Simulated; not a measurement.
## G0W0 on several functionals: Mg2Ge (Fm-3m)

One-shot GW is not self-consistent; how far does the start matter for Mg2Ge (Fm-3m)?

Main program and level: unnamed code; G0W0 on several functionals, plane waves, PAW.

The database entry behind the starting cell differs from later determinations by our own check (0.1 to 0.3 % short, probably kX units), so it need not match the best structure at ambient conditions.

In doubt: masses and optical values from hybrid runs of this build are listed as unsure (steps 3, 4), which bears on the screening that GW takes from such a start.

### Step 1. Set-up

Symmetry: Fm-3m, No. 225, cubic system. The conventional cell has a = 6.378 Å, b = 6.378 Å, c = 6.378 Å, α = 90.00°, β = 90.00°, γ = 90.00°. Nearest to Mg lie 4 Ge at 2.76 Å. Nearest to Ge lie 8 Mg at 2.76 Å. Farther neighbours are not listed.

The cell and positions come from the Crystallography Open Database and are kept as given unless a step says otherwise.

### Step 2. G0W0 on PBE

G0W0 replaces the xc potential by the self-energy, built once from these orbitals. Only a window of levels is corrected, while the sums run over the empty bands that the input names. This step takes PAW set soft_1 files.

This step: G0W0 on PBE, plane waves, PAW; PAW set soft_1.

Input file input.yaml:

```yaml
crystal:
  lattice:
    - [0.0, 3.189, 3.189]
    - [3.189, 0.0, 3.189]
    - [3.189, 3.189, 0.0]
  atoms:
    - { symbol: Mg, position: [0.25, 0.25, 0.25] }
    - { symbol: Mg, position: [0.75, 0.75, 0.75] }
    - { symbol: Ge, position: [0.0, 0.0, 0.0] }
kpoints:
  mp_grid: { grid: [4, 4, 4] }
hamiltonian:
  xc: pbe
  pseudopotentials: { kind: paw, paw: { folder: soft_1 } }
scf:
  occupations: { method: fixed }
gw:
  n_empty_bands: 193
  ecut_chi: 120
  qp_bands: [v2, c2]
  qp_kpoints: band_edges
  screening: { model: contour_deformation }
```

Launch:

```
$ dft run input.yaml --threads 24 --pin off --max-ram 82944MiB --backend cuda --events-out ev --progress --plain --runs-dir out --devices 1 --max-vram 78GiB
```

Numbers of over 12 decimals in the logs are rounded to 6 here.

Output:

```text
GPUs: using 1 of 1 available (devices: 1).
Engine: dft, aarch64-unknown-linux-gnu
Pseudopotentials: kind: paw
Pseudopotential: Mg, paw, valence charge 10, recommended cutoff 420 eV (normal), soft_1/Mg.paw
Pseudopotential: Ge, paw, valence charge 14, recommended cutoff 420 eV (normal), soft_1/Ge.paw
Functional definition: PBE
  parameter kappa = 0.804
  parameter beta = 0.066725
  exchange = pbe_x(kappa = kappa, mu = beta*pi^2/3)
  correlation = pbe_c(beta = beta)
device memory: the entry about to start is reckoned to put 2.5 GiB on a device that reports 172.1 GiB free (of which the cap on the GPU budget leaves the run 78.0 GiB)
GPU FFT provider: cuFFT
GPU libraries: cuBLAS 13.8.1, cuFFT 12.4.0, cuSOLVER 12.3.2
GPU matrix products: emulated (plane waves: as basis.precision tells), large ones in fixed point in workspaces of 1.00 GiB
Crystal: 3 atoms, lattice volume = 64.862 Å³
Basis set: ecut = 420 eV, 1243 PW (Γ)
Bands: 21, of which v1, the nominal top of the filled ones, is band 17 counted from 1 (16 counted from 0)
Symmetry: 48 space group operations
Space group: Fm-3m (ITA 225), of the structure as read, at distance tolerance 4.0e-5 Å
k-points: 8 of 64
Non-local potential: Mg, projectors of the file, l = 0: 3, l = 1: 2, l = 2: 1
Non-local potential: Ge, projectors of the file, l = 0: 2, l = 1: 2, l = 2: 3, l = 3: 1
PAW form: soft (Blöchl's): semilocal exchange-correlation on the pseudo side does not see the compensation charge
PAW one-centre angular grid: Mg, 110 points (default); XC on 64 Gauss nodes
PAW one-centre angular grid: Ge, 590 points (default); XC on 64 Gauss nodes
Initial density: superposition of atomic densities (chi_scale 0.1, normalization cell, long waves kept (reshape's long-wave potential 0.00 eV rms))
Initial wavefunctions: pseudopotential atomic-orbital guess
GPU buffer pool allocated for 32768 grid points (all kernels)
GPU transforms: local potential and band sums: pruned to the plane-wave sphere, on 30×32×32
Functional: x = pbe(κ = 0.804, μ = 0.219515), c = pbe(β = 0.066725)
SCF iter   1: F=—  HF=-8143.286061 eV  |F-HF|=—  |Δ(HF+E_count)|=         —  Δρ=3.38e-2  dr2=6.19e-1  ethr=3.10e-3  ⟨swp⟩=4.9  Hψ=666  notcnv=0  defer=9
preconditioner: auto → none  [insulator: Δε(μ)=0.250 eV  Ē_g=7.455 eV  n_scr=14 (ndim 8)  ℏωp=13.0 eV  f_vac=0.000  ε∞_Penn≈4.1]
SCF iter   2: F=—  HF=-8143.214597 eV  |F-HF|=—  |Δ(HF+E_count)|=   7.15e-2  Δρ=1.43e-2  dr2=1.01e-1  ethr=1.82e-3  ⟨swp⟩=2.0  Hψ=319  notcnv=0  defer=10
SCF iter   3: F=—  HF=-8143.237818 eV  |F-HF|=—  |Δ(HF+E_count)|=   2.32e-2  Δρ=2.99e-3  dr2=4.39e-3  ethr=2.96e-4  ⟨swp⟩=2.0  Hψ=259  notcnv=0  defer=12
SCF iter   4: F=—  HF=-8143.237716 eV  |F-HF|=—  |Δ(HF+E_count)|=   1.02e-4  Δρ=1.36e-3  dr2=5.97e-4  ethr=1.29e-5  ⟨swp⟩=2.0  Hψ=268  notcnv=0  defer=12
SCF iter   5: F=—  HF=-8143.237922 eV  |F-HF|=—  |Δ(HF+E_count)|=   2.07e-4  Δρ=2.61e-4  dr2=3.90e-5  ethr=1.76e-6  ⟨swp⟩=2.0  Hψ=260  notcnv=0  defer=12
SCF iter   6: F=—  HF=-8143.237908 eV  |F-HF|=—  |Δ(HF+E_count)|=   1.50e-5  Δρ=2.93e-5  dr2=3.59e-7  ethr=1.15e-7  ⟨swp⟩=2.0  Hψ=240  notcnv=0  defer=2
SCF iter   7: F=-8143.237907 eV  HF=-8143.237907 eV  |F-HF|=4.92e-9  |Δ(HF+E_count)|=   2.33e-7  Δρ=4.21e-6  dr2=5.36e-9  ethr=2.94e-10  ⟨swp⟩=5.9  Hψ=652  notcnv=0
SCF 1 converged in 7 iterations: F = -8143.237907 eV  dr2 = 5.36e-9
  greatest PAW one-centre occupation: 1.000 electrons in one spin orbital (limit 2), on the Mg atom at site 1 (counted from 0), in its partial waves of l = 0
device memory: the entry about to start is reckoned to put 3.7 GiB on a device that reports 171.9 GiB free (of which the cap on the GPU budget leaves the run 78.0 GiB)
NSCF: frozen V_eff on 8 k-points
the band table was solved once the SCF had ended and its energy, with any forces and stress, was formed, with the checks that follow a solve (781 applications of the Hamiltonian). They found nothing against the state; the energy, forces and stress were not computed again (output.eigenvalues in the input reference)
device memory: the entry about to start is reckoned to put 10.1 GiB on a device that reports 172.0 GiB free (of which the cap on the GPU budget leaves the run 78.0 GiB)
NSCF: frozen V_eff on 8 k-points
G₀W₀ screening: q 1/8
[... further progress lines ...]
device memory: the entry about to start is reckoned to put 0.3 GiB on a device that reports 175.7 GiB free (of which the cap on the GPU budget leaves the run 78.0 GiB)
NSCF: frozen V_eff on 1 k-points
SCF converged after 7 iterations
Free energy (F): -8143.237907 eV
Harris-Foulkes:  -8143.237907 eV  (|F-HF|=4.92e-9)
Internal energy: -8143.237907 eV  (E = F + TS)
E sigma→0 (E₀):  -8143.237907 eV
Fermi energy:    6.936928 eV
--- Per-component energies (eV) ---
  E_band       = -851.721954
  E_kinetic    = 233.718967
  E_local      = -5703.368206  (includes V_loc(G=0)·N_el)
  E_nonlocal   = 607.978826
  E_hartree    = 2262.127389
  E_xc         = -124.924769
  E_vxc        = -133.946377  (∫ρ·V_xc dr)
  E_paw        = -2616.239241  (= ΣΔE_a)
  E_vpaw       = -380.361207  (= ΣTr[D̂ρ^β])
  E_aug_tail   = -0.000322  (compensation charges beyond the density's cutoff)
  E_ewald      = -2802.530551
  E_smearing   = -0.000000  (= −TS)
  E_closure    = -0.000000  (closes the sum)
  Σ components = -8143.237907   (vs F -8143.237907, Δ=0.00e0)
--- Band table (eV; the first three rows and the last of 8) ---
  k-point 0: bands = [... 13 lower, -2.8211, 6.9369, 6.9369, 6.9369, 7.9880, 9.7247, 9.7247, 9.7247]
  k-point 1: bands = [... 13 lower, -2.3224, 3.9199, 6.4874, 6.4874, 8.3264, 10.1600, 10.1600, 11.7162]
  k-point 2: bands = [... 13 lower, -1.5664, 2.0547, 6.1964, 6.1964, 7.9291, 9.6580, 9.6580, 11.7378]
  k-point 7: bands = [... 13 lower, -1.0658, 3.2339, 3.2339, 4.2080, 9.6950, 10.6409, 10.6935, 10.6935]
--- G₀W₀: contour deformation, 9 samples at zero and on the imaginary axis and 2 off it, 64 q-points, 193 empty bands' worth ---
  eigenvalues of the whole cell's RPA ε∞ on this k-mesh (on a slab, of 1 + 4πα/V) = 37.8001, 37.8001, 37.8001; static W/v taken at q = 0 is 0.026455
  bands read: the sum over 210 bands ends inside a degenerate multiplet in 1 slot, whose members it reads at an even weight; the widest, k=0: bands 209 to 211 (counted from 1) at 2/3 each
  gw.qp_kpoints: band_edges: 6 of 8 stored k-points solved, in 1 pass; an edge of the gap read off the rows below is read off those points alone
    valence top: of the k-points left out ik 5 came nearest to being solved in a further pass, in band 17 (counted from 1, as in the quasiparticle table): it holds the edge there only if its correction is more favourable than any solved in that band by at least 0.840 eV; those differ by 0.045 eV
    conduction bottom: of the k-points left out ik 5 came nearest to being solved in a further pass, in band 18 (counted from 1, as in the quasiparticle table): it holds the edge there only if its correction is more favourable than any solved in that band by at least 1.669 eV; those differ by 0.263 eV
    ik  band        ε_KS         Σx   Σc(E_QP)       V_xc       Z   E_QP_lin       E_QP  E_QP is
     0    16      6.9369   -13.1164     0.8116   -11.8031  0.7537     6.4319     6.4351  root
     0    17      6.9369   -13.1164     0.8116   -11.8031  0.7537     6.4319     6.4351  root
     0    18      7.9880    -7.9977    -3.9606   -12.0701  0.7630     8.1000     8.0998  root
     0    19      9.7247    -6.2251    -4.0397   -10.2189  0.7452     9.6788     9.6787  root
     1    16      6.4874   -13.0656     0.9381   -11.6214  0.7506     5.9770     5.9813  root
     1    17      6.4874   -13.0656     0.9381   -11.6214  0.7506     5.9770     5.9813  root
     1    18      8.3264    -7.2842    -3.9082   -11.2381  0.7584     8.3721     8.3720  root
     1    19     10.1600    -5.7729    -4.2111    -9.9193  0.7468    10.0955    10.0954  root
     2    16      6.1964   -13.2103     1.0968   -11.5933  0.7472     5.6712     5.6763  root
     2    17      6.1964   -13.2103     1.0968   -11.5933  0.7472     5.6712     5.6763  root
     2    18      7.9291    -7.5117    -3.8105   -11.3755  0.7610     7.9824     7.9824  root
     2    19      9.6580    -5.2987    -4.0948    -9.3105  0.7523     9.5750     9.5749  root
     3    16      5.6346   -12.9116     1.2712   -11.1153  0.7384     5.1048     5.1095  root
     3    17      5.6346   -12.9116     1.2712   -11.1153  0.7384     5.1048     5.1095  root
     3    18      8.2746    -6.5255    -3.7822   -10.2790  0.7572     8.2459     8.2459  root
     3    19      8.6543    -5.1055    -3.8956    -8.8768  0.7557     8.5302     8.5299  root
     4    16      4.2406   -12.8855     1.7056   -10.6858  0.7220     3.7431     3.7464  root
     4    17      5.4117   -13.0244     1.3889   -11.1029  0.7366     4.8730     4.8792  root
     4    18      7.9227    -5.6488    -3.7101    -9.2692  0.7623     7.8332     7.8330  root
     4    19     10.2293    -6.0509    -4.2843   -10.2548  0.7481    10.1490    10.1489  root
     6    16      4.9103   -13.1297     1.6522   -10.9302  0.7303     4.3559     4.3631  root
     6    17      4.9103   -13.1297     1.6522   -10.9302  0.7303     4.3559     4.3631  root
     6    18      7.0431    -5.0799    -3.4487    -8.3769  0.7673     6.8913     6.8915  root
     6    19      7.4510    -6.6920    -3.5612   -10.2158  0.7623     7.4136     7.4136  root
```

It took 2.6 s on 1 × NVIDIA GB200 (shared by 2 runs) with 24 threads of Arm Neoverse V2, shared host; peak memory 1.2 GiB; 6.4 s of CPU time.

Reading the cycles: dr2 is the Hartree energy of the density residual (eV), the measure of convergence; HF is the Harris–Foulkes estimate of the energy, which meets the free energy F at convergence.

This step gave:

- bands summed: 210
- RPA ε∞ on this mesh (eigenvalues): 37.80, 37.80, 37.80
- plane waves in the screening matrix: 181
- q-points in the mesh: 64
- G0W0 gap on the mesh: 0.4563 eV
- k of the valence top: 0, 0, 0
- k of the conduction bottom: 0, -0.5, -0.5
- starting gap on the mesh: 0.1062 eV
- Z at the valence top: 0.7537
- Z at the conduction bottom: 0.7673
- least direct G0W0 gap on the computed points: 1.665 eV

The gap on the mesh goes from 0.11 eV to 0.46 eV, a correction of +0.35 eV. Between the two edge states, bare exchange in place of the xc potential would open the gap by 4.61 eV, and correlation takes back 4.26 eV.

### Step 3. G0W0 on HSE06

The same correction from a different start measures what one shot leaves open.

This step: G0W0 on HSE06, plane waves, PAW; PAW set soft_1.

input.yaml, as its differences from that of step 2:

```diff
@@ -12,3 +12,3 @@
 hamiltonian:
-  xc: pbe
+  xc: hse06
   pseudopotentials: { kind: paw, paw: { folder: soft_1 } }
```

Output:

```text
GPUs: using 1 of 1 available (devices: 1).
[...]
davidson cushion auto → on  (no smearing: the cushion is to keep the highest requested band from converging to the state above it; pin scf.eigensolver.cushion to override)
[...]
Crystal: 3 atoms, lattice volume = 64.862 Å³
Basis set: ecut = 420 eV, 1243 PW (Γ)
Bands: 21, of which v1, the nominal top of the filled ones, is band 17 counted from 1 (16 counted from 0)
[... 1 set-up line as in the run before ...]
[...]
k-points: 8 of 64
[...]
SCF iter   1: F=—  HF=-8143.251011 eV  |F-HF|=—  |Δ(HF+E_count)|=         —  Δρ=3.45e-2  dr2=6.41e-1  ethr=1.00e-1  ⟨swp⟩=6.6  Hψ=513  notcnv=0
[...]
SCF iter   2: F=—  HF=-8143.212585 eV  |F-HF|=—  |Δ(HF+E_count)|=   3.84e-2  Δρ=1.40e-2  dr2=9.55e-2  ethr=1.89e-3  ⟨swp⟩=4.1  Hψ=491  notcnv=0  defer=2
[...]
SCF iter   6: F=-8143.238148 eV  HF=-8143.238148 eV  |F-HF|=2.87e-7  |Δ(HF+E_count)|=   1.52e-5  Δρ=3.07e-5  dr2=5.14e-7  ethr=1.31e-7  ⟨swp⟩=3.0  Hψ=467  notcnv=0
SCF 1 stopped early in 6 iterations: F = -8143.238148 eV  dr2 = 5.14e-7
[...]
E_exx        = -156.848371  (= α·E_x^exact, valence–valence)
  E_paw        = -2482.652290  (= ΣΔE_a)
  E_vpaw       = -200.674113  (= ΣTr[D̂ρ^β])
  E_aug_tail   = -0.000317  (compensation charges beyond the density's cutoff)
  E_ewald      = -2802.530551
  E_core_change = -0.435129  (= ΣΔE_core)
  E_smearing   = -0.000000  (= −TS)
  E_closure    = -0.000000  (closes the sum)
  Σ components = -8144.825833   (vs F -8144.825833, Δ=0.00e0)
--- Band table (eV; the first three rows and the last of 8) ---
  k-point 0: bands = [... 13 lower, -4.1823, 6.6384, 6.6384, 6.6384, 8.3947, 10.0276]
  k-point 1: bands = [... 13 lower, -3.6165, 3.3953, 6.1550, 6.1550, 8.6686, 10.4886]
  k-point 2: bands = [... 13 lower, -2.7481, 1.2621, 5.8285, 5.8285, 8.2578, 9.9459]
  k-point 7: bands = [... 13 lower, -2.1719, 2.6018, 2.6018, 3.6908, 9.9252, 11.0805]
  guard bands above this table: 2 of the run's 21 bands. The solve was not asked for them (output.publish_guard_bands: true or output.eigenvalues: true publishes all)
[...]
0    16      6.6384   -13.1188     0.7855   -12.0510  0.7766     6.3553     6.3561  root
     0    17      6.6384   -13.1188     0.7855   -12.0510  0.7766     6.3553     6.3561  root
     0    18      8.3947    -7.6516    -3.9054   -11.4839  0.7829     8.3217     8.3216  root
     0    19     10.0276    -6.0772    -3.8897    -9.7955  0.7703     9.8567     9.8563  root
     1    16      6.1550   -13.0832     0.9001   -11.9164  0.7729     5.8875     5.8883  root
     1    17      6.1550   -13.0832     0.9001   -11.9164  0.7729     5.8875     5.8883  root
     1    18      8.6686    -7.0395    -3.8199   -10.7573  0.7794     8.5666     8.5664  root
     1    19     10.4886    -5.6220    -4.0464    -9.4581  0.7674    10.2788    10.2783  root
[...]
6    16      4.4072   -13.1342     1.5276   -11.3997  0.7530     4.1998     4.2004  root
     6    17      4.4072   -13.1342     1.5276   -11.3997  0.7530     4.1998     4.2004  root
     6    18      7.1597    -4.9365    -3.3896    -8.1581  0.7892     6.9920     6.9917  root
     6    19      7.6639    -6.4883    -3.4889    -9.8672  0.7836     7.5540     7.5538  root
```

It took 6.9 s on 1 × NVIDIA GB200 (shared by 2 runs) with 24 threads; peak memory 1.3 GiB; 24 s of CPU time.

This step gave:

```yaml
bands_summed: 210
rpa_eps_infinity_on_this_mesh_eigenvalues: 20.61, 20.61, 20.61
plane_waves_in_the_screening_matrix: 181
q_points_in_the_mesh: 64
g0w0_gap_on_the_mesh: 0.6356 eV
k_of_the_valence_top: 0, 0, 0
k_of_the_conduction_bottom: 0, -0.5, -0.5
starting_gap_on_the_mesh: 0.5213 eV
z_at_the_valence_top: 0.7766
z_at_the_conduction_bottom: 0.7892
least_direct_g0w0_gap_on_the_computed_points: 1.965 eV
```

Against the run with 4×4×4 mesh, 193 empty bands, screening to 120 eV, PAW set soft_1 files on PBE, the gap moves by +0.18 eV, while the start moved by +0.42 eV.

### Step 4. G0W0 on PBE0

This step: G0W0 on PBE0, plane waves, PAW; PAW set soft_1.

input.yaml, as its differences from that of step 3:

```diff
@@ -12,3 +12,3 @@
 hamiltonian:
-  xc: hse06
+  xc: pbe0
   pseudopotentials: { kind: paw, paw: { folder: soft_1 } }
```

Output:

```text
GPUs: using 1 of 1 available (devices: 1).
[...]
Crystal: 3 atoms, lattice volume = 64.862 Å³
Basis set: ecut = 420 eV, 1243 PW (Γ)
Bands: 21, of which v1, the nominal top of the filled ones, is band 17 counted from 1 (16 counted from 0)
[... 1 set-up line as in the run before ...]
[...]
k-points: 8 of 64
[...]
1    17      5.8209   -13.1003     0.8381   -12.2548  0.7892     5.8135     5.8135  root
     1    18      8.9869    -7.0338    -3.7333   -10.4442  0.7951     8.6650     8.6640  root
     1    19     10.8294    -5.6105    -3.9299    -9.1071  0.7816    10.3984    10.3961  root
[...]
6    16      4.0309   -13.1385     1.4265   -11.7723  0.7716     4.0911     4.0912  root
     6    17      4.0309   -13.1385     1.4265   -11.7723  0.7716     4.0911     4.0912  root
     6    18      7.4562    -4.9290    -3.3162    -7.8588  0.8044     7.0711     7.0698  root
     6    19      7.9860    -6.4731    -3.4152    -9.5398  0.7989     7.6386     7.6375  root
```

Run time: 7.4 s. Hardware: 1 × NVIDIA GB200 (shared by 2 runs) with 24 threads; peak memory 1.2 GiB.

This step gave:

```
bands summed                                 : 210
RPA ε∞ on this mesh (eigenvalues)            : 15.71, 15.71, 15.71
plane waves in the screening matrix          : 181
G0W0 gap on the mesh                         : 0.7832 eV
k of the valence top                         : 0, 0, 0
k of the conduction bottom                   : 0, -0.5, -0.5
starting gap on the mesh                     : 1.148 eV
least direct G0W0 gap on the computed points : 2.131 eV
```

Against the run with 4×4×4 mesh, 193 empty bands, screening to 120 eV, PAW set soft_1 files on HSE06, the gap moves by +0.15 eV, while the start moved by +0.63 eV.

### Step 5. The starts together

All on the 4×4×4 mesh with 193 empty bands and screening to 120 eV. Times are wall times on 1 × NVIDIA GB200 (shared by 2 runs) with 24 threads of Arm Neoverse V2, shared host, good to a factor of about two.

| start | starting gap (eV) | shift (eV) | G0W0 gap (eV) | RPA ε∞ (harmonic mean) | Z (valence, conduction) | time |
| --- | --- | --- | --- | --- | --- | --- |
| PBE | 0.11 | +0.35 | 0.46 | 37.80 | 0.75, 0.77 | 2.6 s |
| HSE06 | 0.52 | +0.11 | 0.64 | 20.61 | 0.78, 0.79 | 6.9 s |
| PBE0 | 1.15 | −0.36 | 0.78 | 15.71 | 0.79, 0.80 | 7.4 s |

The parts of the quasiparticle energy at the two band edges (eV; QP = start + Σx + Σc − Vxc):

| run | edge | start | Σx | Σc | Vxc | Z | QP |
| --- | --- | --- | --- | --- | --- | --- | --- |
| PBE | valence top | 6.94 | -13.12 | 0.81 | -11.80 | 0.75 | 6.44 |
| PBE | conduction bottom | 7.04 | -5.08 | -3.45 | -8.38 | 0.77 | 6.89 |
| HSE06 | valence top | 6.64 | -13.12 | 0.79 | -12.05 | 0.78 | 6.36 |
| HSE06 | conduction bottom | 7.16 | -4.94 | -3.39 | -8.16 | 0.79 | 6.99 |
| PBE0 | valence top | 6.31 | -13.13 | 0.73 | -12.38 | 0.79 | 6.29 |
| PBE0 | conduction bottom | 7.46 | -4.93 | -3.32 | -7.86 | 0.80 | 7.07 |

For a hybrid start, Vxc holds its share of exact exchange.

### Step 6. What came out

| Property | Result |
| --- | --- |
| G0W0@PBE | 0.46 eV (start 0.11 eV) |
| G0W0@HSE06 | 0.64 eV (start 0.52 eV) |
| G0W0@PBE0 | 0.78 eV (start 1.15 eV) |
| known limits | not at the basis limit; mesh may overstate the screening; no spin-orbit coupling; coarse k mesh |

In words: The starting gaps span 1.04 eV and the G0W0 gaps 0.33 eV. Between PBE and PBE0, 0.33 eV of the 1.04 eV survives, 31 %. On PBE0 the correction is negative: that start lies above its own G0W0 value. The smallest correction, +0.11 eV, is on HSE06, the start nearest to reproducing itself. Bands and cutoff are finite, so the gap is not at the basis limit. The miss can reach some tenths of an eV and take either sign; the mesh is an error of its own. The 4×4×4 mesh is coarse for this cell (its supercell is 18 Å along the shortest edge). The RPA ε∞ on it, from the PBE start, is 37.80; such meshes misread the long-range screening, most where the gap is narrow. The program warns that the mesh is coarse for exact exchange, which bears on the hybrid start's gap. For the PBE start: The RPA ε∞ on this mesh reaches over 25; with a narrow direct gap a coarse mesh can overstate it, and the correction is then too small. The many-body steps are scalar-relativistic: spin-orbit coupling is not in them.

[Paths, hosts, dates, memory and timing lines, banners, echoed tables and standing remarks are left out of the program output.]

[Logs are printed without paths, hosts, clocks, repeated set-up lines and the standing remarks that a program may print on its own settings, such as how far it seeks lower states.]

[Runs of the session that timed out or met a known fault of the program may be left out.]

[Cells called generated may have been cut or substituted from an entry of the Crystallography Open Database or the Materials Project.]

[Hosts, paths, dates, database ids (printed as entryN), source tags and the programs' standing remarks are cut or masked in the printed files.]
